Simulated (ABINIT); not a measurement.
# Beyond one shot: Te (P3_121), part 2 of 2

How far does self-consistency move the gap of Te (P3_121)?

ABINIT 10.8.3; PBE and many-body steps on it, plane waves. Known limits of the many-body steps: not at the basis limit; model gap, bands may invert with spin-orbit coupling; screening runs away on this mesh; no spin-orbit coupling; coarse k mesh.

So far. Step 5 (evGW0, cycle 1): Against G0W0 in ABINIT (3×3×2 mesh, 130 bands, screening to 106.1 eV, Godby-Needs plasmon pole), the gap moves by +0.064 eV. This first cycle still uses the starting levels; it takes the full correction, at all points of the mesh, and its linearised value is 0.432 eV. Step 6 (evGW0, cycle 2): Against the cycle before, the gap moves by −0.043 eV.

## Step 7: evGW0, cycle 3

Level of this step: evGW0 on PBE, plane waves, norm-conserving pseudopotentials (ABINIT).

Input file run.abi:

```
acell 3*1.0 Angstrom
rprim 
  4.457199999972 0.000000000006 0.000000000000
  -2.228599999992 3.860048429721 0.000000000000
  0.000000000000 0.000000000000 5.929000000000
ntypat 1
znucl 52
natom 3
typat 1 1 1
xred 
  0.263300000000 0.000000000000 0.333333333333
  -0.000000000000 0.263300000000 0.666666666667
  0.736700000000 0.736700000000 -0.000000000000
pp_dirpath "pseudos"
pseudos "Te.upf"
ecut 39
ngkpt 3 3 2
nshiftk 1
shiftk 0 0 0
kptopt 1
chksymbreak 0
istwfk *1
occopt 1
irdwfk 1
optdriver 4
nband 130
gwcalctyp 10
ecutsigx 39
symsigma 1
nkptgw 6
kptgw 
  0.0000000000 0.0000000000 0.0000000000
  0.3333333333 0.0000000000 0.0000000000
  0.3333333333 0.3333333333 0.0000000000
  0.0000000000 0.0000000000 0.5000000000
  0.3333333333 0.0000000000 0.5000000000
  0.3333333333 0.3333333333 0.5000000000
bdgw 
  28 42
  28 42
  28 42
  28 42
  28 42
  28 42
ecuteps 3.9
irdscr 1
ppmodel 1
irdqps 1
indata_prefix "in"
outdata_prefix "out"
tmpdata_prefix "tmp"
```

Run with:

```
> OMP_NUM_THREADS=1 mpirun -n 8 abinit run.abi > log
```

Numbers of over 12 decimals in the logs are rounded to 6 here.

Log:

```text
.Version 10.8.3 of ABINIT. v10.8.2 released Aug 2026.

 Symmetries : space group P3_1 2 1 (#152); Bravais hP (primitive hexag.)
[... echo of the input left out ...]
== DATASET  1 ==================================================================
-   mpi_nproc: 8, omp_nthreads: 1 (-1 if OMP is not activated)

--- !DatasetInfo
iteration_state: {dtset: 1, }
dimensions: {natom: 3, nkpt: 6, mband: 130, nsppol: 1, nspinor: 1, nspden: 1, mpw: 8029, }
cutoff_energies: {ecut:  39.0, pawecutdg:  -1.0, }
[...]
.  kptgw no:  4; Maximum DeltaE = (  -0.009   0.001) for band index:  1
.  kptgw no:  5; Maximum DeltaE = (  -0.007   0.001) for band index:  2
.  kptgw no:  6; Maximum DeltaE = (  -0.003   0.000) for band index:  3

== END DATASET(S) ==============================================================
================================================================================

 -outvars: echo values of variables after computation  --------
           etotal      0.0000000000E+00
            nband         130
             nkpt           6
          spgroup         152
 [... the other variables as echoed above ...]

 Calculation completed.
```

Wall time 62 s (8 MPI ranks of Intel Xeon 6975P-C (Granite Rapids), shared host); peak memory 3.4 GiB.

Numbers from this step:

- quasiparticle gap on the mesh: 0.4590 eV
- gap of the density functional on the mesh: 0.1818 eV
- k of the valence top: 0.3333, 0.3333, 0.5
- k of the conduction bottom: 0.3333, 0.3333, 0.5
- least direct quasiparticle gap on the computed points: 0.4590 eV

Against the cycle before, the gap moves by +0.006 eV.

## Step 8: Screening, 3×3×2 mesh, 130 bands, screening to 106.1 eV

This step: RPA screening on PBE, plane waves, norm-conserving pseudopotentials.

Input file run.abi:

```
acell 3*1.0 Angstrom
rprim 
  4.457199999972 0.000000000006 0.000000000000
  -2.228599999992 3.860048429721 0.000000000000
  0.000000000000 0.000000000000 5.929000000000
ntypat 1
znucl 52
natom 3
typat 1 1 1
xred 
  0.263300000000 0.000000000000 0.333333333333
  -0.000000000000 0.263300000000 0.666666666667
  0.736700000000 0.736700000000 -0.000000000000
pp_dirpath "pseudos"
pseudos "Te.upf"
ecut 39
ngkpt 3 3 2
nshiftk 1
shiftk 0 0 0
kptopt 1
chksymbreak 0
istwfk *1
occopt 1
irdwfk 1
optdriver 3
nband 130
ecuteps 3.9
inclvkb 2
awtr 1
symchi 1
gwcalctyp 10
mbpt_sciss 0.405 eV
nqptdm 1
qptdm 
  0 0 0
indata_prefix "in"
outdata_prefix "out"
tmpdata_prefix "tmp"
```

Log:

```text
.Version 10.8.3 of ABINIT. v10.8.2 released Aug 2026.

 Symmetries : space group P3_1 2 1 (#152); Bravais hP (primitive hexag.)
[... echo of the input left out ...]
== DATASET  1 ==================================================================
-   mpi_nproc: 8, omp_nthreads: 1 (-1 if OMP is not activated)

--- !DatasetInfo
iteration_state: {dtset: 1, }
dimensions: {natom: 3, nkpt: 6, mband: 130, nsppol: 1, nspinor: 1, nspden: 1, mpw: 8029, }
cutoff_energies: {ecut:  39.0, pawecutdg:  -1.0, }
electrons: {nelect:   7.20000000E+01, charge:   0.00000000E+00, occopt:   1.00000000E+00, tsmear:   1.00000000E-02, }

 SCREENING: Calculation of the susceptibility and dielectric matrices

 Based on a program developped by R.W. Godby, V. Olevano, G. Onida, and L. Reining.
 Incorporated in ABINIT by V. Olevano, G.-M. Rignanese, and M. Torrent.
.Using double precision arithmetic ; gwpc =  8

[... cell and pseudopotentials left out ...]
--------------------------------------------------------------------------------

 ==== K-mesh for the wavefunctions ====
 Number of points in the irreducible wedge :     6
[... list of points left out ...]
 Together with  6 symmetry operations and time-reversal symmetry
 yields    18 points in the full Brillouin Zone.

 ==== Q-mesh for the screening function ====
 Number of points in the irreducible wedge :     6
[... list of points left out ...]
 Together with  6 symmetry operations and time-reversal symmetry
 yields    18 points in the full Brillouin Zone.

 setmesh: FFT mesh size selected  =    27x   27x   45
          total number of points  =        32805

 vcoul_init : cutoff-mode = AUXILIARY_FUNCTION
 q-points for optical limit:   1
     1)      0.000010    0.000020    0.000030

 Dielectric matrix will be calculated only for some
 selected q points provided by the user through the input variables
 nqptdm and qptdm

- screening: taking advantage of time-reversal symmetry
- Maximum band index for partially occupied states nbvw = 36
- Remaining bands to be divided among processors   nbcw = 94
- Number of bands treated by each node ~11

 rdqps: reading QP wavefunctions of the previous step
        looking for file in_QPS
 file not found, 1st iteration initialized with KS eigenelements

 screening : performing a first self-consistency
 update of the energies in W by a scissor operator
 applying a scissor operator of [eV] :   0.405

 Number of electrons calculated from density =   72.0000; Expected =   72.0000
 average of density, n =  0.104592
 r_s =    1.3167
 omega_plasma =   31.1965 [eV]

 calculating chi0 at frequencies [eV] :
  1    0.000000E+00    0.000000E+00
  2    0.000000E+00    3.119646E+01

--------------------------------------------------------------------------------
  q-point number  1        q = ( 0.000000, 0.000000, 0.000000) [r.l.u.]
--------------------------------------------------------------------------------
[... chi0 elements left out ...]
 For q-point:  0.000010 0.000020 0.000030
  dielectric constant = 519.6261
  dielectric constant without local fields = 566.1971

  Average fulfillment of the sum rule on Im[epsilon] for q-point    1 :     53.52  [%]
[... wings left out ...]
== END DATASET(S) ==============================================================
================================================================================

 -outvars: echo values of variables after computation  --------
           etotal      0.0000000000E+00
            nband         130
             nkpt           6
          spgroup         152
 [... the other variables as echoed above ...]

 Calculation completed.
```

Run time: 40 s. Hardware: 8 MPI ranks; peak memory 2.3 GiB.

Numbers from this step:

```
ε∞ with local fields, on this mesh, along the program's q direction : 519.6
the same without local fields                                       : 566.2
plasma frequency                                                    : 31.20 eV
plane waves in the screening matrix                                 : 237
```

This screening uses the functional's bands under a rigid shift, the mean opening of the cycle before.

## Step 9: Screening, 3×3×2 mesh, 130 bands, screening to 106.1 eV

This step: RPA screening on PBE from quasiparticle energies, plane waves, norm-conserving pseudopotentials.

Changes to run.abi since step 8:

```diff
@@ -30,7 +30,11 @@
 symchi 1
+irdqps 1
 gwcalctyp 10
-mbpt_sciss 0.405 eV
-nqptdm 1
+nqptdm 5
 qptdm 
-  0 0 0
+  0.3333333333 0.0000000000 0.0000000000
+  0.3333333333 0.3333333333 0.0000000000
+  0.0000000000 0.0000000000 0.5000000000
+  0.3333333333 0.0000000000 0.5000000000
+  0.3333333333 0.3333333333 0.5000000000
 indata_prefix "in"
```

Input file mrgscr.stdin:

```
2
merged
q0_SCR
out_SCR
1
```

Run with:

```
> OMP_NUM_THREADS=1 mpirun -n 8 abinit run.abi > log; mrgscr < mrgscr.stdin
```

Log:

```text
.Version 10.8.3 of ABINIT. v10.8.2 released Aug 2026.

 Symmetries : space group P3_1 2 1 (#152); Bravais hP (primitive hexag.)
[... echo of the input left out ...]
== DATASET  1 ==================================================================
-   mpi_nproc: 8, omp_nthreads: 1 (-1 if OMP is not activated)

--- !DatasetInfo
iteration_state: {dtset: 1, }
dimensions: {natom: 3, nkpt: 6, mband: 130, nsppol: 1, nspinor: 1, nspden: 1, mpw: 8029, }
cutoff_energies: {ecut:  39.0, pawecutdg:  -1.0, }
[...]
q-point number  1        q = ( 0.333333, 0.000000, 0.000000) [r.l.u.]
--------------------------------------------------------------------------------
[... chi0 elements left out ...]
  Average fulfillment of the sum rule on Im[epsilon] for q-point    2 :     59.43  [%]

--------------------------------------------------------------------------------
  q-point number  2        q = ( 0.333333, 0.333333, 0.000000) [r.l.u.]
--------------------------------------------------------------------------------
[... chi0 elements left out ...]
  Average fulfillment of the sum rule on Im[epsilon] for q-point    3 :     56.64  [%]

 [... 3 further q-points ...]
```

Wall time 22 s (8 MPI ranks); peak memory 2 GiB; 2.9 min of CPU time.

Numbers from this step:

```
plasma frequency                    : 31.20 eV
plane waves in the screening matrix : 237
```

This screening reads the quasiparticle levels of the cycle before.

## Step 10: evGW, cycle 1

This step: evGW on PBE, plane waves, norm-conserving pseudopotentials.

Changes to run.abi since step 9:

```diff
@@ -24,12 +24,10 @@
 irdwfk 1
-optdriver 3
+optdriver 4
 nband 130
-ecuteps 3.9
-inclvkb 2
-awtr 1
-symchi 1
-irdqps 1
 gwcalctyp 10
-nqptdm 5
-qptdm 
+ecutsigx 39
+symsigma 1
+nkptgw 6
+kptgw 
+  0.0000000000 0.0000000000 0.0000000000
   0.3333333333 0.0000000000 0.0000000000
@@ -39,2 +37,13 @@
   0.3333333333 0.3333333333 0.5000000000
+bdgw 
+  28 42
+  28 42
+  28 42
+  28 42
+  28 42
+  28 42
+ecuteps 3.9
+irdscr 1
+ppmodel 1
+irdqps 1
 indata_prefix "in"
```

Run with:

```
> OMP_NUM_THREADS=1 mpirun -n 8 abinit run.abi > log
```

Log:

```text
.Version 10.8.3 of ABINIT. v10.8.2 released Aug 2026.

 Symmetries : space group P3_1 2 1 (#152); Bravais hP (primitive hexag.)
[... echo of the input left out ...]
== DATASET  1 ==================================================================
-   mpi_nproc: 8, omp_nthreads: 1 (-1 if OMP is not activated)

--- !DatasetInfo
iteration_state: {dtset: 1, }
dimensions: {natom: 3, nkpt: 6, mband: 130, nsppol: 1, nspinor: 1, nspden: 1, mpw: 8029, }
cutoff_energies: {ecut:  39.0, pawecutdg:  -1.0, }
[...]
.  kptgw no:  4; Maximum DeltaE = (  -0.028   0.001) for band index:  1
.  kptgw no:  5; Maximum DeltaE = (  -0.027   0.000) for band index:  1
.  kptgw no:  6; Maximum DeltaE = (  -0.022  -0.000) for band index:  1

== END DATASET(S) ==============================================================
================================================================================

 -outvars: echo values of variables after computation  --------
           etotal      0.0000000000E+00
            nband         130
             nkpt           6
          spgroup         152
 [... the other variables as echoed above ...]

 Calculation completed.
```

Run time: 64 s. Hardware: 8 MPI ranks; peak memory 3.4 GiB.

Numbers from this step:

- quasiparticle gap on the mesh: 0.4770 eV
- gap of the density functional on the mesh: 0.1818 eV
- k of the valence top: 0.3333, 0.3333, 0.5
- k of the conduction bottom: 0.3333, 0.3333, 0.5
- least direct quasiparticle gap on the computed points: 0.4770 eV

Against G0W0 in ABINIT (3×3×2 mesh, 130 bands, screening to 106.1 eV, Godby-Needs plasmon pole), the gap moves by +0.045 eV.

## Step 11: Screening, 3×3×2 mesh, 130 bands, screening to 106.1 eV

This step: RPA screening on PBE, plane waves, norm-conserving pseudopotentials.

Input file run.abi:

```
acell 3*1.0 Angstrom
rprim 
  4.457199999972 0.000000000006 0.000000000000
  -2.228599999992 3.860048429721 0.000000000000
  0.000000000000 0.000000000000 5.929000000000
ntypat 1
znucl 52
natom 3
typat 1 1 1
xred 
  0.263300000000 0.000000000000 0.333333333333
  -0.000000000000 0.263300000000 0.666666666667
  0.736700000000 0.736700000000 -0.000000000000
pp_dirpath "pseudos"
pseudos "Te.upf"
ecut 39
ngkpt 3 3 2
nshiftk 1
shiftk 0 0 0
kptopt 1
chksymbreak 0
istwfk *1
occopt 1
irdwfk 1
optdriver 3
nband 130
ecuteps 3.9
inclvkb 2
awtr 1
symchi 1
gwcalctyp 10
mbpt_sciss 0.438 eV
nqptdm 1
qptdm 
  0 0 0
indata_prefix "in"
outdata_prefix "out"
tmpdata_prefix "tmp"
```

Log:

```text
.Version 10.8.3 of ABINIT. v10.8.2 released Aug 2026.

 Symmetries : space group P3_1 2 1 (#152); Bravais hP (primitive hexag.)
[... echo of the input left out ...]
== DATASET  1 ==================================================================
-   mpi_nproc: 8, omp_nthreads: 1 (-1 if OMP is not activated)

--- !DatasetInfo
iteration_state: {dtset: 1, }
dimensions: {natom: 3, nkpt: 6, mband: 130, nsppol: 1, nspinor: 1, nspden: 1, mpw: 8029, }
cutoff_energies: {ecut:  39.0, pawecutdg:  -1.0, }
[...]
[... chi0 elements left out ...]
 For q-point:  0.000010 0.000020 0.000030
  dielectric constant = 495.1176
  dielectric constant without local fields = 537.5925

  Average fulfillment of the sum rule on Im[epsilon] for q-point    1 :     53.58  [%]
[... wings left out ...]
== END DATASET(S) ==============================================================
================================================================================

 -outvars: echo values of variables after computation  --------
           etotal      0.0000000000E+00
            nband         130
             nkpt           6
          spgroup         152
 [... the other variables as echoed above ...]

 Calculation completed.
```

The job ended after 38 s (8 MPI ranks; peak memory 2.4 GiB).

This step gave:

| Item | Value |
| --- | --- |
| ε∞ with local fields, on this mesh, along the program's q direction | 495.1 |
| the same without local fields | 537.6 |
| plasma frequency | 31.20 eV |
| plane waves in the screening matrix | 237 |

This screening uses the functional's bands under a rigid shift, the mean opening of the cycle before.

## Step 12: Screening, 3×3×2 mesh, 130 bands, screening to 106.1 eV

This step: RPA screening on PBE from quasiparticle energies, plane waves, norm-conserving pseudopotentials.

Changes to run.abi since step 11:

```diff
@@ -30,7 +30,11 @@
 symchi 1
+irdqps 1
 gwcalctyp 10
-mbpt_sciss 0.438 eV
-nqptdm 1
+nqptdm 5
 qptdm 
-  0 0 0
+  0.3333333333 0.0000000000 0.0000000000
+  0.3333333333 0.3333333333 0.0000000000
+  0.0000000000 0.0000000000 0.5000000000
+  0.3333333333 0.0000000000 0.5000000000
+  0.3333333333 0.3333333333 0.5000000000
 indata_prefix "in"
```

mrgscr.stdin is that of step 9.

Run with:

```
> OMP_NUM_THREADS=1 mpirun -n 8 abinit run.abi > log; mrgscr < mrgscr.stdin
```

Log:

```text
.Version 10.8.3 of ABINIT. v10.8.2 released Aug 2026.

 Symmetries : space group P3_1 2 1 (#152); Bravais hP (primitive hexag.)
[... echo of the input left out ...]
== DATASET  1 ==================================================================
-   mpi_nproc: 8, omp_nthreads: 1 (-1 if OMP is not activated)

--- !DatasetInfo
iteration_state: {dtset: 1, }
dimensions: {natom: 3, nkpt: 6, mband: 130, nsppol: 1, nspinor: 1, nspden: 1, mpw: 8029, }
cutoff_energies: {ecut:  39.0, pawecutdg:  -1.0, }
[...]
q-point number  1        q = ( 0.333333, 0.000000, 0.000000) [r.l.u.]
--------------------------------------------------------------------------------
[... chi0 elements left out ...]
  Average fulfillment of the sum rule on Im[epsilon] for q-point    2 :     59.54  [%]

--------------------------------------------------------------------------------
  q-point number  2        q = ( 0.333333, 0.333333, 0.000000) [r.l.u.]
--------------------------------------------------------------------------------
[... chi0 elements left out ...]
  Average fulfillment of the sum rule on Im[epsilon] for q-point    3 :     56.72  [%]

 [... 3 further q-points ...]
```

Wall time 24 s (8 MPI ranks); peak memory 2 GiB.

Numbers from this step:

```yaml
plasma_frequency: 31.20 eV
plane_waves_in_the_screening_matrix: 237
```

This screening reads the quasiparticle levels of the cycle before.

## Step 13: evGW, cycle 2

This step: evGW on PBE, plane waves, norm-conserving pseudopotentials.

Changes to run.abi since step 12:

```diff
@@ -24,12 +24,10 @@
 irdwfk 1
-optdriver 3
+optdriver 4
 nband 130
-ecuteps 3.9
-inclvkb 2
-awtr 1
-symchi 1
-irdqps 1
 gwcalctyp 10
-nqptdm 5
-qptdm 
+ecutsigx 39
+symsigma 1
+nkptgw 6
+kptgw 
+  0.0000000000 0.0000000000 0.0000000000
   0.3333333333 0.0000000000 0.0000000000
@@ -39,2 +37,13 @@
   0.3333333333 0.3333333333 0.5000000000
+bdgw 
+  28 42
+  28 42
+  28 42
+  28 42
+  28 42
+  28 42
+ecuteps 3.9
+irdscr 1
+ppmodel 1
+irdqps 1
 indata_prefix "in"
```

Run with:

```
> OMP_NUM_THREADS=1 mpirun -n 8 abinit run.abi > log
```

Log:

```text
.Version 10.8.3 of ABINIT. v10.8.2 released Aug 2026.

 Symmetries : space group P3_1 2 1 (#152); Bravais hP (primitive hexag.)
[... echo of the input left out ...]
== DATASET  1 ==================================================================
-   mpi_nproc: 8, omp_nthreads: 1 (-1 if OMP is not activated)

--- !DatasetInfo
iteration_state: {dtset: 1, }
dimensions: {natom: 3, nkpt: 6, mband: 130, nsppol: 1, nspinor: 1, nspden: 1, mpw: 8029, }
cutoff_energies: {ecut:  39.0, pawecutdg:  -1.0, }
[...]
.  kptgw no:  4; Maximum DeltaE = (  -0.001   0.001) for band index:  1
.  kptgw no:  5; Maximum DeltaE = (  -0.002   0.000) for band index:  1
.  kptgw no:  6; Maximum DeltaE = (  -0.002  -0.000) for band index:  3

== END DATASET(S) ==============================================================
================================================================================

 -outvars: echo values of variables after computation  --------
           etotal      0.0000000000E+00
            nband         130
             nkpt           6
          spgroup         152
 [... the other variables as echoed above ...]

 Calculation completed.
```

Run time: 65 s. Hardware: 8 MPI ranks; peak memory 3.4 GiB.

This step gave:

```
quasiparticle gap on the mesh                         : 0.4770 eV
gap of the density functional on the mesh             : 0.1818 eV
k of the valence top                                  : 0.3333, 0.3333, 0.5
k of the conduction bottom                            : 0.3333, 0.3333, 0.5
least direct quasiparticle gap on the computed points : 0.4770 eV
```

Against the cycle before, the gap moves by +0.000 eV.

## Step 14: Side by side

Times are wall times on 8 MPI ranks of Intel Xeon 6975P-C (Granite Rapids), shared host, good to a factor of about two. A run's time includes the screening step that it read.

| run | mesh | bands | screening cutoff (eV) | DFT gap (eV) | gap on the mesh (eV) | direct (eV) | ε∞ used | time |
| --- | --- | --- | --- | --- | --- | --- | --- | --- |
| G0W0 | 3×3×2 | 130 | 106.1 | 0.182 | 0.432 | 0.432 | 1402.49 | 69 s |
| evGW0, cycle 1 | 3×3×2 | 130 | 106.1 | 0.182 | 0.496 | 0.496 | 1402.49 | 2.2 min |
| evGW0, cycle 2 | 3×3×2 | 130 | 106.1 | 0.182 | 0.453 | 0.453 | 1402.49 | 2.1 min |
| evGW0, cycle 3 | 3×3×2 | 130 | 106.1 | 0.182 | 0.459 | 0.459 | 1402.49 | 2 min |
| evGW, cycle 1 | 3×3×2 | 130 | 106.1 | 0.182 | 0.477 | 0.477 | 519.63 | 2.1 min |
| evGW, cycle 2 | 3×3×2 | 130 | 106.1 | 0.182 | 0.477 | 0.477 | 495.12 | 2.1 min |

## Step 15: What came out

```
G0W0           : 0.432 eV
evGW0, cycle 1 : 0.496 eV
evGW0, cycle 2 : 0.453 eV
evGW0, cycle 3 : 0.459 eV
evGW, cycle 1  : 0.477 eV
evGW, cycle 2  : 0.477 eV
known limits   : not at the basis limit; model gap, bands may invert with spin-orbit coupling; screening runs away on this mesh; no spin-orbit coupling; coarse k mesh
```

**Reading.** Only the bands that the input lists are updated; the others, empty or deep, keep the functional's energies or take a rigid shift. The evGW loop starts from the last levels of evGW0, so its cycles and time come on top of those. evGW0 ends at 0.46 eV, +0.03 eV from G0W0, after 3 cycles that took 3.4 min beside the first screening; the last moved the gap by 0.006 eV. evGW ends at 0.48 eV, +0.05 eV from G0W0, after 2 cycles that took 4.2 min beside the first screening; the last moved the gap by 0.000 eV. The first cycle of evGW0 takes the full correction, without the factor Z, so it overshoots the one-shot value. Bands and cutoff are finite, so the gap is not at the basis limit. The miss can reach some tenths of an eV and take either sign; the mesh is an error of its own. The 3×3×2 mesh is coarse for this cell, which bears on the long-range parts of exchange and screening. With atoms this heavy and so narrow a gap, spin-orbit coupling can invert the bands. These scalar-relativistic gaps are then model values, not to be set against experiment, and a spin-orbit change taken from DFT can't simply be added. On this mesh the RPA ε∞ passes 90, more than nearly any semiconductor shows; a coarse mesh does this where one point with a narrow direct gap carries much weight. The screening is then too strong, and the G0W0 gap should not be taken as the material's. In the updated screening the q = 0 part is built from Kohn-Sham bands under a rigid shift, the other q from the quasiparticle levels.

[Paths, hosts, dates, memory and timing lines, banners, echoed tables and standing remarks are left out of the program output.]

[Logs are printed without paths, hosts, clocks, repeated set-up lines and the standing remarks that a program may print on its own settings, such as how far it seeks lower states.]

[Runs of the session that timed out or met a known fault of the program may be left out.]

[Hosts, paths, dates, database ids (printed as entryN), source tags and the programs' standing remarks are cut or masked in the printed files.]

[G0W0 gaps are taken among the corrected bands and points alone; a level outside them can change the order at an edge.]

[Where the unnamed code stands beside ABINIT at settings called matched, ABINIT's density can come from a denser mesh and the files from another edition; pairs whose starting gaps differed by over 0.03 eV were left out, so agreement reads better than it is.]
